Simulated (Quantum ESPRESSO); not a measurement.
# Be2C (Fm-3m): phonons against volume, part 3 of 10

Wanted: mode Grüneisen parameters of Be2C and a free-energy fit over volumes.

Measurements to reproduce:
- heat capacity C_P per formula unit 43.3 J/mol/K near room temperature (given in “High-Throughput Prediction of Finite-Temperature Properties using the Quasi-Harmonic Approximation”, 2016, arXiv:1603.06924)

Quantum ESPRESSO 7.5; DFT LDA, scalar-relativistic, plane waves, GBRV ultrasoft pseudopotentials.

So far. Step 2 (A first coarse run): The start is under -8.5 GPa at this level and looks like an insulator or semiconductor on this mesh. Step 3 (Finding the static equilibrium): After the last step pw.x solved the final cell once more on a basis chosen for it, which moves the energy without moving the atoms.

The database entry behind the starting cell differs from later determinations by our own check (0.1 to 0.3 % short, probably kX units), so it need not match the best structure at ambient conditions.

## (4) Self-consistent run

A tight ground state at this cell gives the energy of this member; its pressure is the stress at this cutoff, which can carry an offset from the finite basis.

Input file scf.in:

```
&CONTROL
  calculation = 'scf'
  prefix      = 'x'
  outdir      = './tmp'
  pseudo_dir  = './pseudo'
  tprnfor     = .true.
  tstress     = .true.
/
&SYSTEM
  ibrav       = 0
  nat         = 3
  ntyp        = 2
  ecutwfc     = 45.0
  ecutrho     = 270.0
  occupations = 'fixed'
  nbnd        = 8
/
&ELECTRONS
  conv_thr         = 1.0d-12
  mixing_beta      = 0.7
  electron_maxstep = 100
/
ATOMIC_SPECIES
 Be      9.0122  Be.upf
 C      12.0110  C.upf
CELL_PARAMETERS angstrom
     0.000000000    2.134741103    2.134741103
     2.134741103    0.000000000    2.134741103
     2.134741103    2.134741103    0.000000000
ATOMIC_POSITIONS crystal
 Be     0.250000000   0.250000000   0.250000000
 Be     0.750000000   0.750000000   0.750000000
 C      0.000000000   0.000000000   0.000000000
K_POINTS automatic
 12 12 12 0 0 0
```

On the command line:

```console
$ OMP_NUM_THREADS=1 mpirun -n 8 pw.x -nk 8 -in scf.in > scf.out
```

The program printed:

```text
[banner, memory and clock lines left out]
Program PWSCF v.7.5

     Message from routine setup:
     using ibrav=0 with symmetry is DISCOURAGED, use correct ibrav instead

     G-vector sticks info

     bravais-lattice index     =            0
     lattice parameter (alat)  =       5.7050  a.u.
     unit-cell volume          =     131.2992 (a.u.)^3
     number of atoms/cell      =            3
     number of atomic types    =            2
     number of electrons       =        12.00
     number of Kohn-Sham states=            8
     kinetic-energy cutoff     =      45.0000  Ry
     charge density cutoff     =     270.0000  Ry
     scf convergence threshold =      1.0E-12
     mixing beta               =       0.7000
     number of iterations used =            8  plain     mixing
     Exchange-correlation= SLA  PZ   NOGX NOGC
                           (   1   1   0   0   0   0   0)

     celldm(1)=   5.705045  celldm(2)=   0.000000  celldm(3)=   0.000000
     celldm(4)=   0.000000  celldm(5)=   0.000000  celldm(6)=   0.000000

     crystal axes: (cart. coord. in units of alat)
               a(1) = (   0.000000   0.707107   0.707107 )
               a(2) = (   0.707107   0.000000   0.707107 )
               a(3) = (   0.707107   0.707107   0.000000 )

     reciprocal axes: (cart. coord. in units 2 pi/alat)
               b(1) = ( -0.707107  0.707107  0.707107 )
               b(2) = (  0.707107 -0.707107  0.707107 )
               b(3) = (  0.707107  0.707107 -0.707107 )

     PseudoPot. # 1 for Be read from file:
     ./pseudo/Be.upf
     Pseudo is Ultrasoft, Zval =  4.0
     Using radial grid of  769 points,  6 beta functions with:
                l(1) =   0
                l(2) =   0
                l(3) =   0
                l(4) =   1
                l(5) =   1
                l(6) =   2
     Q(r) pseudized with 10 coefficients,  rinner =    1.000   1.000   1.000
                                                       1.000   1.000

     PseudoPot. # 2 for C  read from file:
     ./pseudo/C.upf
     Pseudo is Ultrasoft + core correction, Zval =  4.0
     Using radial grid of  721 points,  4 beta functions with:
                l(1) =   0
                l(2) =   0
                l(3) =   1
                l(4) =   1
     Q(r) pseudized with  8 coefficients,  rinner =    1.100   1.100   1.100

     atomic species   valence    mass     pseudopotential
     Be                4.00     9.01220     Be( 1.00)
     C                 4.00    12.01100     C ( 1.00)

     48 Sym. Ops., with inversion, found

   Cartesian axes

     site n.     atom                  positions (alat units)
         1        Be     tau(   1) = (   0.3535534   0.3535534   0.3535534  )
         2        Be     tau(   2) = (   1.0606602   1.0606602   1.0606602  )
         3        C      tau(   3) = (   0.0000000   0.0000000   0.0000000  )

     number of k points=    72
                       cart. coord. in units 2pi/alat
        k(    1) = (   0.0000000   0.0000000   0.0000000), wk =   0.0011574
        k(    2) = (   0.0589256   0.0589256  -0.0589256), wk =   0.0092593
        k(    3) = (   0.1178511   0.1178511  -0.1178511), wk =   0.0092593
        k(    4) = (   0.1767767   0.1767767  -0.1767767), wk =   0.0092593
        k(    5) = (   0.2357023   0.2357023  -0.2357023), wk =   0.0092593
        k(    6) = (   0.2946278   0.2946278  -0.2946278), wk =   0.0092593
        k(    7) = (  -0.3535534  -0.3535534   0.3535534), wk =   0.0046296
        k(    8) = (   0.1178511   0.0000000  -0.0000000), wk =   0.0069444
        k(    9) = (   0.1767767   0.0589256  -0.0589256), wk =   0.0277778
        k(   10) = (   0.2357023   0.1178511  -0.1178511), wk =   0.0277778
        k(   11) = (   0.2946278   0.1767767  -0.1767767), wk =   0.0277778
        k(   12) = (   0.3535534   0.2357023  -0.2357023), wk =   0.0277778
        k(   13) = (  -0.2946278  -0.4124790   0.4124790), wk =   0.0277778
        k(   14) = (  -0.2357023  -0.3535534   0.3535534), wk =   0.0277778
        k(   15) = (  -0.1767767  -0.2946278   0.2946278), wk =   0.0277778
        k(   16) = (  -0.1178511  -0.2357023   0.2357023), wk =   0.0277778
[...]
k(   65) = (  -0.2357023  -0.4714045   0.7071068), wk =   0.0277778
        k(   66) = (  -0.1767767  -0.4124790   0.6481812), wk =   0.0555556
        k(   67) = (  -0.1178511  -0.3535534   0.5892557), wk =   0.0277778
        k(   68) = (  -0.1178511  -0.4714045   0.7071068), wk =   0.0277778
        k(   69) = (  -0.0589256  -0.4124790   0.6481812), wk =   0.0555556
        k(   70) = (   0.0000000  -0.3535534   0.5892557), wk =   0.0277778
        k(   71) = (  -0.7071068   0.2357023   0.0000000), wk =   0.0138889
        k(   72) = (  -0.7071068   0.3535534   0.0000000), wk =   0.0069444

     Dense  grid:     9841 G-vectors     FFT dimensions: (  30,  30,  30)

     Smooth grid:     5329 G-vectors     FFT dimensions: (  25,  25,  25)

     Initial potential from superposition of free atoms

     starting charge      11.9997, renormalised to      12.0000
     Starting wfcs are   14 randomized atomic wfcs

     per-process dynamical memory:    14.2 Mb

     Self-consistent Calculation

     iteration #  1     ecut=    45.00 Ry     beta= 0.70
     Davidson diagonalization with overlap
     ethr =  1.00E-02,  avg # of iterations =  2.0

     total energy              =     -67.48249587 Ry
     estimated scf accuracy    <       0.27658586 Ry

     iteration #  2     ecut=    45.00 Ry     beta= 0.70
     Davidson diagonalization with overlap
     ethr =  2.30E-03,  avg # of iterations =  2.2

     total energy              =     -67.56786218 Ry
     estimated scf accuracy    <       0.10220772 Ry

     iteration #  3     ecut=    45.00 Ry     beta= 0.70
     Davidson diagonalization with overlap
     ethr =  8.52E-04,  avg # of iterations =  2.0

     total energy              =     -67.58247525 Ry
     estimated scf accuracy    <       0.00151611 Ry

     iteration #  4     ecut=    45.00 Ry     beta= 0.70
     Davidson diagonalization with overlap
     ethr =  1.26E-05,  avg # of iterations =  3.9

     total energy              =     -67.58303359 Ry
     estimated scf accuracy    <       0.00088236 Ry

     iteration #  5     ecut=    45.00 Ry     beta= 0.70
     Davidson diagonalization with overlap
     ethr =  7.35E-06,  avg # of iterations =  2.0

     total energy              =     -67.58312419 Ry
     estimated scf accuracy    <       0.00003232 Ry

     iteration #  6     ecut=    45.00 Ry     beta= 0.70
     Davidson diagonalization with overlap
     ethr =  2.69E-07,  avg # of iterations =  3.4

[...]
estimated scf accuracy    <          4.8E-12 Ry

     iteration # 15     ecut=    45.00 Ry     beta= 0.70
     Davidson diagonalization with overlap
     ethr =  1.00E-13,  avg # of iterations =  1.1

     End of self-consistent calculation

          k = 0.0000 0.0000 0.0000 (   645 PWs)   bands (ev):

   -87.3931 -87.3453  -4.8182  10.3364  10.3364  10.3364  14.4436  14.4436

          k = 0.0589 0.0589-0.0589 (   664 PWs)   bands (ev):

   -87.3922 -87.3461  -4.7061   9.3330  10.1030  10.1030  14.7800  14.7800

          k = 0.1179 0.1179-0.1179 (   661 PWs)   bands (ev):

   -87.3897 -87.3484  -4.3721   7.4177   9.6084   9.6084  15.4534  15.4534

          k = 0.1768 0.1768-0.1768 (   664 PWs)   bands (ev):

   -87.3858 -87.3521  -3.8258   5.4083   9.1148   9.1148  15.8457  15.8457

          k = 0.2357 0.2357-0.2357 (   658 PWs)   bands (ev):

   -87.3807 -87.3569  -3.0980   3.5605   8.7358   8.7358  15.7321  15.7321

          k = 0.2946 0.2946-0.2946 (   664 PWs)   bands (ev):

   -87.3749 -87.3626  -2.3004   2.0681   8.5051   8.5051  15.4657  15.4657

          k =-0.3536-0.3536 0.3536 (   652 PWs)   bands (ev):

   -87.3687 -87.3687  -1.8595   1.3924   8.4285   8.4285  15.3482  15.3482

          k = 0.1179 0.0000-0.0000 (   669 PWs)   bands (ev):

   -87.3920 -87.3464  -4.6690   9.6028   9.6028   9.8586  14.5657  15.3235

          k = 0.1768 0.0589-0.0589 (   667 PWs)   bands (ev):

   -87.3901 -87.3481  -4.4095   8.0489   8.9891   9.7090  14.9290  16.1184

          k = 0.2357 0.1179-0.1179 (   666 PWs)   bands (ev):

   -87.3867 -87.3512  -3.9345   6.0953   8.4731   9.3197  15.4332  16.6623

          k = 0.2946 0.1768-0.1768 (   661 PWs)   bands (ev):

   -87.3821 -87.3555  -3.2655   4.2111   8.1394   8.8238  15.4492  16.6476

          k = 0.3536 0.2357-0.2357 (   657 PWs)   bands (ev):

   -87.3767 -87.3608  -2.4746   2.5945   8.0134   8.3608  15.2744  16.2938

          k =-0.2946-0.4125 0.4125 (   666 PWs)   bands (ev):

   -87.3707 -87.3666  -1.8431   1.5788   8.0049   8.0917  15.2656  15.9519

          k =-0.2357-0.3536 0.3536 (   664 PWs)   bands (ev):

   -87.3727 -87.3647  -1.9980   1.8101   7.8027   8.3539  15.4972  15.7961

          k =-0.1768-0.2946 0.2946 (   663 PWs)   bands (ev):

   -87.3785 -87.3590  -2.7414   3.0860   7.7859   8.7672  15.8336  15.9087

          k =-0.1179-0.2357 0.2357 (   656 PWs)   bands (ev):

   -87.3837 -87.3541  -3.5068   4.8102   7.9721   9.2830  15.8532  16.2901

          k =-0.0589-0.1768 0.1768 (   665 PWs)   bands (ev):

[...]
k =-0.0000-0.1179 0.1179 (   668 PWs)   bands (ev):

[...]
k = 0.2357 0.0000-0.0000 (   665 PWs)   bands (ev):

[...]
k = 0.2946 0.0589-0.0589 (   667 PWs)   bands (ev):

[...]
k = 0.3536 0.1179-0.1179 (   664 PWs)   bands (ev):

[...]
k = 0.4125 0.1768-0.1768 (   671 PWs)   bands (ev):

[...]
k =-0.2357-0.4714 0.4714 (   672 PWs)   bands (ev):

[...]
k =-0.1768-0.4125 0.4125 (   675 PWs)   bands (ev):

[...]
k =-0.1179-0.3536 0.3536 (   672 PWs)   bands (ev):

[...]
k =-0.0589-0.2946 0.2946 (   663 PWs)   bands (ev):

[...]
k = 0.0000-0.2357 0.2357 (   662 PWs)   bands (ev):

[...]
k = 0.3536 0.0000 0.0000 (   649 PWs)   bands (ev):

[...]
k = 0.4125 0.0589-0.0589 (   666 PWs)   bands (ev):

[...]
k = 0.4714 0.1179-0.1179 (   671 PWs)   bands (ev):

[...]
k =-0.1768-0.5303 0.5303 (   678 PWs)   bands (ev):

[...]
k =-0.1179-0.4714 0.4714 (   675 PWs)   bands (ev):

[...]
k =-0.0589-0.4125 0.4125 (   678 PWs)   bands (ev):

[...]
k = 0.0000-0.3536 0.3536 (   670 PWs)   bands (ev):

[...]
k = 0.4714 0.0000-0.0000 (   680 PWs)   bands (ev):

[...]
k = 0.5303 0.0589-0.0589 (   670 PWs)   bands (ev):

[...]
k =-0.1179-0.5893 0.5893 (   674 PWs)   bands (ev):

[...]
k =-0.0589-0.5303 0.5303 (   676 PWs)   bands (ev):

[...]
k = 0.5893 0.0000-0.0000 (   676 PWs)   bands (ev):

[...]
k = 0.0000-0.5893 0.5893 (   678 PWs)   bands (ev):

[...]
k =-0.7071 0.0000 0.0000 (   692 PWs)   bands (ev):

[...]
k = 0.2357 0.1179 0.0000 (   675 PWs)   bands (ev):

[...]
k = 0.2946 0.1768-0.0589 (   658 PWs)   bands (ev):

[...]
k = 0.3536 0.2357-0.1179 (   663 PWs)   bands (ev):

[...]
k = 0.3536 0.1179 0.0000 (   664 PWs)   bands (ev):

[...]
k = 0.4125 0.1768-0.0589 (   668 PWs)   bands (ev):

[...]
k = 0.0000-0.2357 0.3536 (   660 PWs)   bands (ev):

[...]
k = 0.4714 0.1179-0.0000 (   663 PWs)   bands (ev):

[...]
k =-0.1179-0.5893 0.7071 (   672 PWs)   bands (ev):

[...]
k =-0.0589-0.5303 0.6482 (   676 PWs)   bands (ev):

[...]
k =-0.0000-0.4714 0.5893 (   674 PWs)   bands (ev):

[...]
k =-0.7071 0.1179-0.0000 (   666 PWs)   bands (ev):

[...]
k =-0.2357-0.4714 0.7071 (   670 PWs)   bands (ev):

   -87.3766 -87.3607  -2.0936   3.8775   5.4497   6.8698  15.4084  17.6213

          k =-0.1768-0.4125 0.6482 (   671 PWs)   bands (ev):

   -87.3727 -87.3645  -1.4380   3.0400   5.1775   6.2183  15.7122  17.8862

          k =-0.1179-0.3536 0.5893 (   672 PWs)   bands (ev):

   -87.3686 -87.3686  -1.1132   2.6050   5.2146   5.8987  15.8064  17.7867

          k =-0.1179-0.4714 0.7071 (   676 PWs)   bands (ev):

   -87.3736 -87.3635  -1.2538   3.5873   4.9850   5.2399  14.6886  18.0737

          k =-0.0589-0.4125 0.6482 (   679 PWs)   bands (ev):

   -87.3706 -87.3665  -0.8959   3.3256   4.4872   5.0911  15.4617  18.9408

          k = 0.0000-0.3536 0.5893 (   676 PWs)   bands (ev):

   -87.3696 -87.3675  -0.9808   3.1584   4.4612   5.5201  15.9189  18.3982

          k =-0.7071 0.2357 0.0000 (   674 PWs)   bands (ev):

   -87.3725 -87.3646  -0.8682   3.8890   4.1669   4.8261  14.4494  18.2380

          k =-0.7071 0.3536 0.0000 (   684 PWs)   bands (ev):

   -87.3686 -87.3686  -0.7636   3.8154   4.3258   4.3258  16.1302  18.7817

     highest occupied, lowest unoccupied level (ev):    10.3364   11.5408

!    total energy              =     -67.58314388 Ry
     estimated scf accuracy    <          6.5E-13 Ry

     The total energy is the sum of the following terms:
     one-electron contribution =     -26.34144860 Ry
     hartree contribution      =      10.23378060 Ry
     xc contribution           =     -13.51526746 Ry
     ewald contribution        =     -37.96020843 Ry

     convergence has been achieved in  15 iterations

     Forces acting on atoms (cartesian axes, Ry/au):

     atom    1 type  1   force =     0.00000000    0.00000000    0.00000000
     atom    2 type  1   force =     0.00000000   -0.00000000    0.00000000
     atom    3 type  2   force =     0.00000000    0.00000000    0.00000000

     Total force =     0.000000     Total SCF correction =     0.000000

     Computing stress (Cartesian axis) and pressure

          total   stress  (Ry/bohr**3)                   (kbar)     P=       -0.56
  -0.00000380  -0.00000000  -0.00000000           -0.56       -0.00       -0.00
  -0.00000000  -0.00000380  -0.00000000           -0.00       -0.56       -0.00
  -0.00000000  -0.00000000  -0.00000380           -0.00       -0.00       -0.56

     XML data file, charge density, pseudopotentials, collected wavefunctions
```

It took 1.8 s on 8 MPI ranks of Arm Neoverse V2, shared host.

On a basis chosen for the relaxed cell the pressure is -0.056 GPa, small enough for phonons.

(Continued in part 4 of 10.)

[Logs are printed without paths, hosts, clocks, repeated set-up lines and the standing remarks that a program may print on its own settings, such as how far it seeks lower states.]

[Hosts, paths, dates, database ids (printed as entryN), source tags and the programs' standing remarks are cut or masked in the printed files.]

[A step with changed settings may run another functional than the one named; its input shows which.]

[Of the runs on displaced cells, only some may be shown.]
